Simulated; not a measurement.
## Optical spectrum of VO2 (model structure), level by level

Settings are changed, step by step, from a base run on VO2 (model structure). The structure is a model built here, which may or may not match a known phase.

Main program and level: unnamed code; DFT, PBE+U, plane-wave PAW, default files, scalar-relativistic, independent-particle optical response without local fields.

## Step 1: Starting point

The cell holds 3 atoms: 1 V and 2 O. Cell: a = 2.637 Å, b = 2.637 Å, c = 28.382 Å, α = 90.0°, β = 90.0°, γ = 120.0°. All S replaced by O in a single layer of VS2. Vacuum lies along c. The height across the vacuum is the one that the program set for its solve, not the one typed.

## Step 2: Relaxation

The structure was built or cut out here, so it is relaxed before any spectrum is computed.

This step: DFT, PBE+U, plane-wave PAW, default files, scalar-relativistic, relaxation.

File input.yaml:

```yaml
crystal:
  lattice:
    - [2.63734981, 0.0, 0.0]
    - [-1.3186749, 2.28401193, 0.0]
    - [0.0, 0.0, 18.84047793]
  atoms:
    - { symbol: V, position: [0.33333333, 0.66666667, 0.5], spin: 2.0 }
    - { symbol: O, position: [0.0, 0.0, 0.56080425] }
    - { symbol: O, position: [0.66666667, 0.33333333, 0.43919575] }
  periodic: [true, true, false]
magnetization:
  spin_polarized: true
kpoints:
  mp_grid: { grid: [12, 12, 1] }
scf:
  occupations: { method: fermi_dirac, width: 0.05 }
hamiltonian:
  xc: pbe
  pseudopotentials: { kind: paw }
  hubbard: [{ species: V, l: d, u_eff: 3.25 }]
output:
  forces: true
  stress: true
relax:
  f_tol: 0.02
  max_steps: 50
  cell: {}
```

On the command line:

```
dft run input.yaml --threads 4 --pin off --max-ram 8192MiB --backend cpu --events-out ev --progress --plain --runs-dir out
```

Numbers of over 12 decimals in the logs are rounded to 6 here.

Log:

```text
[...]
cell:  # Å, volume = 216.0506 Å³
    - [2.919934, -0.080128, 0]
    - [-1.529360, 2.648929, 0]
    - [0, 0, 28.382325]
  atoms:
    - { symbol: V, position: [0.333333, 0.666667, 0.331905] }
    - { symbol: O, position: [-0.018462, -0.0092309, 0.365436] }
    - { symbol: O, position: [0.685128, 0.342564, 0.298374] }
[key lines of the parts left out:]
SCF converged after 6 iterations
Magnetization: 1.0000 μB (13.0000 up, 12.0000 down)
Free energy (F): -4046.113051 eV
Fermi energy:    -6.982079 eV
P = ½ c Tr σ = 0.0194 N/m
```

It took 2.3 min on 4 threads of AMD EPYC 7R13 (Zen 3), shared host; peak memory 1.5 GiB.

With the open boundary the program solves in a cell lengthened to 28.4 Å along the normal; volumes below are of that cell.

Relaxation path:

| step | energy less that of the first step (eV) | largest force component (eV/Å) | volume (Å³) |
| --- | --- | --- | --- |
| 1 | 0.0000 | 0.7080 | 170.97 |
| 2 | -0.6194 | 0.1602 | 188.04 |
| 3 | -0.7792 | 0.0776 | 201.59 |
| 4 | -0.7843 | 0.0475 | 204.82 |
| 5 | -0.7842 | 0.0323 | 205.40 |
| 6 | -0.7842 | 0.0000 | 205.47 |
| 7* | -1.0503 | 0.1670 | 205.47 |
| 8 | -1.0991 | 0.1891 | 216.75 |
| 9 | -1.1009 | 0.0061 | 216.87 |
| 10* | -1.1135 | 0.0067 | 216.87 |
| 11 | -1.1134 | 0.0002 | 217.13 |
| 12* | -1.1135 | 0.0002 | 217.13 |
| 13 | -1.1737 | 0.6065 | 217.13 |
| 14 | -1.2149 | 0.4899 | 216.29 |
| 15 | -1.2605 | 0.1622 | 215.17 |
| 16 | -1.2636 | 0.0950 | 216.65 |
| 17 | -1.2648 | 0.0510 | 215.79 |
| 18 | -1.2650 | 0.0016 | 215.93 |
| 19* | -1.2661 | 0.0018 | 215.93 |
| 20 | -1.2661 | 0.0008 | 216.05 |
| 21* | -1.2661 | 0.0008 | 216.05 |
| 21* | -1.2661 | 0.0008 | 216.05 |

Relaxation steps marked * repeat the geometry before them on a plane-wave basis chosen anew for their cell, so energy and pressure can jump there.

| cell as run | before | after | change |
| --- | --- | --- | --- |
| a (Å) | 2.637 | 2.921 | +10.8 % |
| b (Å) | 2.637 | 3.059 | +16.0 % |
| γ (°) | 120.00 | 121.57 | +1.3 % |

The atoms that moved most (Å, along periodic axes as changes of fractional coordinates times the final cell, across vacuum about the mean position):

| atom | dx | dy | dz | length |
| --- | --- | --- | --- | --- |
| O3 | 0.040 | 0.023 | 0.194 | 0.199 |
| O2 | -0.040 | -0.023 | -0.194 | 0.199 |

The relaxed structure:

```cif
data_structure
_symmetry_space_group_name_H-M 'P 1'
_symmetry_Int_Tables_number 1
_cell_length_a 2.9210
_cell_length_b 3.0587
_cell_length_c 28.3823
_cell_angle_alpha 90.000
_cell_angle_beta 90.000
_cell_angle_gamma 121.572
_cell_volume 216.05
loop_
_atom_site_label
_atom_site_type_symbol
_atom_site_fract_x
_atom_site_fract_y
_atom_site_fract_z
_atom_site_occupancy
V1 V 0.33333 0.66667 0.33191 1
O2 O 0.98154 0.99077 0.36544 1
O3 O 0.68513 0.34256 0.29837 1
```

The relaxation ends with a largest force component of 7.8e-4 eV/Å.

## Step 3: Spectrum

The spectrum is a sum over vertical transitions between filled and empty bands at the fixed density, so many empty bands are needed.

This step: DFT, PBE+U, plane-wave PAW, default files, scalar-relativistic, independent-particle optical response without local fields.

File input.yaml:

```yaml
crystal:
  lattice:
    - [2.9199336667, -0.080128057, 0.0]
    - [-1.5293597606, 2.6489288151, 0.0]
    - [0.0, 0.0, 16.9]
  atoms:
    - { symbol: V, position: [0.3333333333, 0.6666666667, 0.5], spin: 2.0 }
    - { symbol: O, position: [-0.0184617946, -0.0092308973, 0.5563126801] }
    - { symbol: O, position: [0.6851284613, 0.3425642306, 0.4436873199] }
magnetization:
  spin_polarized: true
kpoints:
  mp_grid: { grid: [11, 11, 1] }
scf:
  occupations: { method: gaussian, width: 0.02 }
hamiltonian:
  xc: pbe
  pseudopotentials: { kind: paw }
  hubbard: [{ species: V, l: d, u_eff: 3.25 }]
output:
  optics:
    e_range: [0, 10]
    de: 0.05
    sigma: 0.05
    nscf_kmesh: { grid: [20, 20, 1] }
    bands: { spectra_wanted_up_to: 10 }
```

Log:

```text
[...]
Crystal: 3 atoms, lattice volume = 128.645 Å³
Basis set: ecut = 420 eV, 2501 PW (Γ)
Bands: 18, of which v1, the nominal top of the filled ones, is band 13 counted from 1 (12 counted from 0)
[...]
k-points: 36 of 121
[...]
SCF 1 converged in 29 iterations: F = -4046.113017 eV  dr2 = 2.21e-13
[...]
k-points: 61 of 121
[...]
SCF converged after 29 iterations
Magnetization: 1.0000 μB (13.0000 up, 12.0000 down)
[...]
Free energy (F): -4046.113017 eV
[...]
Fermi energy:    -3.014510 eV
[...]
(head of the table of spectra)
# eps_inf(xx yy zz) = 3.131501 2.770520 1.943259
# eps_inf_bands = all
# eps_inf_summed_bands(xx yy zz) = 3.004683 2.639463 1.793542
# eps_inf_completed(xx yy zz) = 3.131501 2.770520 1.943259
# k_sum = mesh_cells
# eps2_relative_error = 0.0007
# eps_inf_relative_error = 0.0042
# f_sum_n_eff(xx yy zz) = 8.723803 8.449643 7.239031 of n_electrons = 25.000000
# f_sum_n_eff_momentum_only(xx yy zz) = 6.793223 6.699034 5.662287
# n_bands = 24
# n_bands_set_by = photon_energy
# valid_up_to_ev = 12.306495
# evaluated_top_ev = 80.950000
# all_electron_strengths = true
# band_completion = completed
# lanczos_steps = 25
# wanted_up_to_ev = 10.000000
# change_inside_cells = 0.0046 (estimated)
```

It took 85 s on 4 threads; peak memory 1.8 GiB; 5.4 min of CPU time.

This step gave:

- magnetization: 1.0000 μB
- absolute magnetization: 1.210 μB
- site moments: 0.8327, -0.04624, -0.04624 μB
- static polarisability along x: 2.867 Å
- onset (0.5 % absorbance, or the direct gap if higher): 1.572 eV
- strongest absorbance peak: 6.214 eV
- peak absorbance: 16.31 %
- least direct gap on the mesh: 1.572 eV
- bands summed: 24
- spectra valid up to: 12.31 eV
- program's estimate of the k-sum error in Im epsilon: 0.07 %
- electrons in the f-sum: 8.724

The absorbance of the free sheet has structure finer than the step of the table below, so its rows give means over 0.25 eV, whole bins alone (the curve runs from 0 to 9.4 eV). Peaks (eV: height): E ∥ x 2.300: 4.58, 3.800: 7.23, 4.350: 10.4, 4.900: 14.8, 5.600: 14.3, 6.200: 16.2, 6.950: 13.8; E ∥ y 2.500: 3.37, 3.850: 5.27, 4.850: 14.8, 5.350: 14.0, 6.250: 14.4, 6.750: 11.9.

The absorbance of the free sheet by photon energy; means over each step:

| photon energy (eV) | E ∥ x (%) | E ∥ y (%) |
| --- | --- | --- |
| 1.25 | 0 | 0 |
| 1.50 | 0.631 | 0.268 |
| 1.75 | 1.76 | 0.707 |
| 2.00 | 0.904 | 0.494 |
| 2.25 | 3.26 | 2.13 |
| 2.50 | 3.55 | 2.81 |
| 2.75 | 1.90 | 1.56 |
| 3.00 | 2.20 | 1.67 |
| 3.25 | 3.00 | 2.29 |
| 3.50 | 4.63 | 3.17 |
| 3.75 | 6.67 | 4.49 |
| 4.00 | 5.55 | 3.90 |
| 4.25 | 7.86 | 5.16 |
| 4.50 | 8.34 | 6.11 |
| 4.75 | 9.01 | 9.64 |
| 5.00 | 11.4 | 10.9 |
| 5.25 | 10.4 | 11.2 |
| 5.50 | 12.7 | 12.1 |
| 5.75 | 12.1 | 11.2 |
| 6.00 | 12.3 | 12.1 |
| 6.25 | 14.9 | 13.6 |
| 6.50 | 11.6 | 10.8 |
| 6.75 | 12.6 | 11.4 |
| 7.00 | 12.0 | 10.7 |
| 7.25 | 9.13 | 9.32 |
| 7.50 | 7.35 | 8.20 |
| 7.75 | 6.21 | 6.41 |
| 8.00 | 5.48 | 6.27 |
| 8.25 | 4.15 | 4.68 |
| 8.50 | 3.64 | 3.88 |
| 8.75 | 4.15 | 4.52 |
| 9.00 | 4.36 | 4.66 |
| 9.25 | 4.73 | 4.42 |

## Step 4: Coarser mesh, 8×8×1

The spectrum is a sum over the zone, so the mesh is the first thing to converge.

Edit input.yaml of step 3 so:

```diff
@@ -24,3 +24,3 @@
     sigma: 0.05
-    nscf_kmesh: { grid: [20, 20, 1] }
+    nscf_kmesh: { grid: [8, 8, 1] }
     bands: { spectra_wanted_up_to: 10 }
```

Log:

```text
[...]
Crystal: 3 atoms, lattice volume = 128.645 Å³
Basis set: ecut = 420 eV, 2501 PW (Γ)
Bands: 18, of which v1, the nominal top of the filled ones, is band 13 counted from 1 (12 counted from 0)
[...]
k-points: 36 of 121
[...]
SCF 1 converged in 29 iterations: F = -4046.113017 eV  dr2 = 2.21e-13
[...]
k-points: 61 of 121
[...]
SCF converged after 29 iterations
Magnetization: 1.0000 μB (13.0000 up, 12.0000 down)
[...]
Free energy (F): -4046.113017 eV
[...]
Fermi energy:    -3.014510 eV
[...]
(head of the table of spectra)
# eps_inf(xx yy zz) = 3.132583 2.771484 1.944341
# eps_inf_bands = all
# eps_inf_summed_bands(xx yy zz) = 3.005515 2.640066 1.794025
# eps_inf_completed(xx yy zz) = 3.132583 2.771484 1.944341
# k_sum = mesh_cells
# eps2_relative_error = 0.0014
# eps_inf_relative_error = 0.0054
# f_sum_n_eff(xx yy zz) = 8.727822 8.453512 7.241170 of n_electrons = 25.000000
# f_sum_n_eff_momentum_only(xx yy zz) = 6.797374 6.703824 5.665798
# n_bands = 24
# n_bands_set_by = photon_energy
# valid_up_to_ev = 12.307344
# evaluated_top_ev = 80.950000
# all_electron_strengths = true
# band_completion = completed
# lanczos_steps = 29
# wanted_up_to_ev = 10.000000
# change_inside_cells = 0.0049 (estimated)
```

The job ended after 32 s (4 threads; peak memory 0.92 GiB; 2 min of CPU time).

This step gave:

* static polarisability along x: 2.868 Å
* onset (0.5 % absorbance, or the direct gap if higher): 1.615 eV
* least direct gap on the mesh: 1.615 eV
* program's estimate of the k-sum error in Im epsilon: 0.14 %
* electrons in the f-sum: 8.728

The runs together, line E ∥ x. Table of absorbance of the free sheet, E ∥ x by photon energy; read off at these points:

| photon energy (eV) | base run (%) | coarser mesh, 8×8×1 (%) |
| --- | --- | --- |
| 1.250 | 0 | 0 |
| 1.500 | 0.0983 | 0.0977 |
| 1.750 | 1.74 | 1.74 |
| 2.000 | 0.790 | 0.792 |
| 2.250 | 4.27 | 4.26 |
| 2.500 | 4.07 | 4.08 |
| 2.750 | 1.84 | 1.85 |
| 3.000 | 2.28 | 2.28 |
| 3.250 | 3.00 | 3.00 |
| 3.500 | 4.14 | 4.14 |
| 3.750 | 6.88 | 6.88 |
| 4.000 | 4.92 | 4.92 |
| 4.250 | 7.02 | 7.03 |
| 4.350 | 10.4 | 10.4 |
| 4.500 | 8.29 | 8.29 |
| 4.750 | 7.61 | 7.62 |
| 4.900 | 14.8 | 14.8 |
| 5.000 | 10.7 | 10.7 |
| 5.250 | 10.2 | 10.2 |
| 5.500 | 12.0 | 12.1 |
| 5.600 | 14.3 | 14.3 |
| 5.750 | 11.9 | 11.9 |
| 6.000 | 12.1 | 12.1 |
| 6.200 | 16.2 | 16.2 |
| 6.250 | 15.9 | 15.9 |
| 6.500 | 11.4 | 11.4 |
| 6.750 | 12.5 | 12.5 |
| 6.950 | 13.8 | 13.9 |
| 7.000 | 13.1 | 13.1 |
| 7.250 | 9.16 | 9.16 |
| 7.500 | 6.63 | 6.64 |
| 7.750 | 5.97 | 5.97 |
| 8.000 | 5.71 | - |
| 8.250 | 3.81 | - |
| 8.500 | 3.52 | - |
| 8.750 | 4.21 | - |
| 9.000 | 4.38 | - |
| 9.250 | 5.21 | - |

The static polarisability stays at 2.87 Å, the least direct gap goes from 1.57 to 1.61 eV, the onset goes from 1.57 to 1.61 eV and the strongest peak stays at 6.21 eV, in 38 % of the base run's time.

## Step 5: Biaxial strain, x +2.0 %, y +2.0 %

Deforming the cell changes overlaps and with them gaps and oscillator strengths.

input.yaml, the sections that differ from step 4:

```yaml
crystal:
  lattice:
    - [2.9783323401, -0.0817306181, 0.0]
    - [-1.5599469558, 2.7019073914, 0.0]
    - [0.0, 0.0, 16.9]
  atoms:
    - { symbol: V, position: [0.3333333333, 0.6666666667, 0.5], spin: 2.0 }
    - { symbol: O, position: [-0.0184617946, -0.0092308973, 0.5563126801] }
    - { symbol: O, position: [0.6851284613, 0.3425642306, 0.4436873199] }
kpoints:
  mp_grid: { grid: [10, 10, 1] }
output:
  optics:
    e_range: [0, 10]
    de: 0.05
    sigma: 0.05
    nscf_kmesh: { grid: [18, 18, 1] }
    bands: { spectra_wanted_up_to: 10 }
# magnetization, scf, hamiltonian: as in step 4
```

Log:

```text
[...]
Crystal: 3 atoms, lattice volume = 133.843 Å³
Basis set: ecut = 420 eV, 2573 PW (Γ)
Bands: 18, of which v1, the nominal top of the filled ones, is band 13 counted from 1 (12 counted from 0)
[...]
k-points: 31 of 100
[...]
SCF 1 converged in 21 iterations: F = -4046.067591 eV  dr2 = 6.96e-12
[...]
k-points: 52 of 100
[...]
SCF converged after 21 iterations
Magnetization: 1.0000 μB (13.0000 up, 12.0000 down)
[...]
Free energy (F): -4046.067591 eV
[...]
Fermi energy:    -3.236363 eV
[...]
(head of the table of spectra)
# eps_inf(xx yy zz) = 3.188476 2.818113 1.944662
# eps_inf_bands = all
# eps_inf_summed_bands(xx yy zz) = 3.063843 2.689501 1.795071
# eps_inf_completed(xx yy zz) = 3.188476 2.818113 1.944662
# k_sum = mesh_cells
# eps2_relative_error = 0.0008
# eps_inf_relative_error = 0.0043
# f_sum_n_eff(xx yy zz) = 8.709446 8.435246 7.132669 of n_electrons = 25.000000
# f_sum_n_eff_momentum_only(xx yy zz) = 6.821763 6.725303 5.601006
# n_bands = 24
# n_bands_set_by = photon_energy
# valid_up_to_ev = 12.282111
# evaluated_top_ev = 80.850000
# all_electron_strengths = true
# band_completion = completed
# lanczos_steps = 34
# wanted_up_to_ev = 10.000000
# change_inside_cells = 0.0048 (estimated)
```

Wall time 86 s (4 threads); peak memory 1.6 GiB.

This step gave:

| Quantity | Value |
| --- | --- |
| absolute magnetization | 1.250 μB |
| site moments | 0.8568, -0.05586, -0.05586 μB |
| static polarisability along x | 2.943 Å |
| onset (0.5 % absorbance, or the direct gap if higher) | 1.583 eV |
| strongest absorbance peak | 4.549 eV |
| peak absorbance | 15.11 % |
| least direct gap on the mesh | 1.583 eV |
| spectra valid up to | 12.28 eV |
| program's estimate of the k-sum error in Im epsilon | 0.08 % |
| electrons in the f-sum | 8.709 |

The atoms keep their fractional positions in the strained cell; they aren't relaxed.

The runs together, line E ∥ x. The absorbance of the free sheet, E ∥ x by photon energy; read off at these points:

| photon energy (eV) | base run (%) | biaxial strain, x +2.0 %, y +2.0 % (%) |
| --- | --- | --- |
| 1.250 | 0 | 0 |
| 1.500 | 0.0983 | 0.0331 |
| 1.750 | 1.74 | 1.70 |
| 2.000 | 0.790 | 0.853 |
| 2.250 | 4.27 | 4.55 |
| 2.500 | 4.07 | 2.87 |
| 2.750 | 1.84 | 2.05 |
| 3.000 | 2.28 | 2.44 |
| 3.250 | 3.00 | 4.79 |
| 3.500 | 4.14 | 4.83 |
| 3.750 | 6.88 | 5.95 |
| 4.000 | 4.92 | 6.89 |
| 4.250 | 7.02 | 7.64 |
| 4.350 | 10.4 | 8.05 |
| 4.500 | 8.29 | 13.2 |
| 4.550 | 7.29 | 15.1 |
| 4.750 | 7.61 | 9.07 |
| 4.900 | 14.8 | 9.49 |
| 5.000 | 10.7 | 10.7 |
| 5.250 | 10.2 | 13.4 |
| 5.500 | 12.0 | 10.8 |
| 5.600 | 14.3 | 11.2 |
| 5.750 | 11.9 | 13.8 |
| 6.000 | 12.1 | 12.9 |
| 6.200 | 16.2 | 11.7 |
| 6.250 | 15.9 | 11.4 |
| 6.450 | 11.6 | 14.6 |
| 6.500 | 11.4 | 14.2 |
| 6.750 | 12.5 | 8.86 |
| 6.950 | 13.8 | 8.43 |
| 7.000 | 13.1 | 7.75 |
| 7.250 | 9.16 | 7.42 |
| 7.500 | 6.63 | 5.37 |
| 7.750 | 5.97 | 4.01 |
| 8.000 | 5.71 | 4.03 |
| 8.250 | 3.81 | 4.01 |
| 8.500 | 3.52 | 4.68 |
| 8.750 | 4.21 | 4.93 |
| 9.000 | 4.38 | - |
| 9.250 | 5.21 | - |

The static polarisability goes from 2.87 to 2.94 Å, the least direct gap goes from 1.57 to 1.58 eV, the onset goes from 1.57 to 1.58 eV and the strongest peak, at 6.21 eV before, now lies at 4.55 eV (another peak of like height takes the lead), at about the same cost.

(Part 1 of 2 ends here.)

[Logs are printed without paths, hosts, clocks, repeated set-up lines and the standing remarks that a program may print on its own settings, such as how far it seeks lower states.]

[Hosts, paths, dates, database ids (printed as entryN), source tags and the programs' standing remarks are cut or masked in the printed files.]
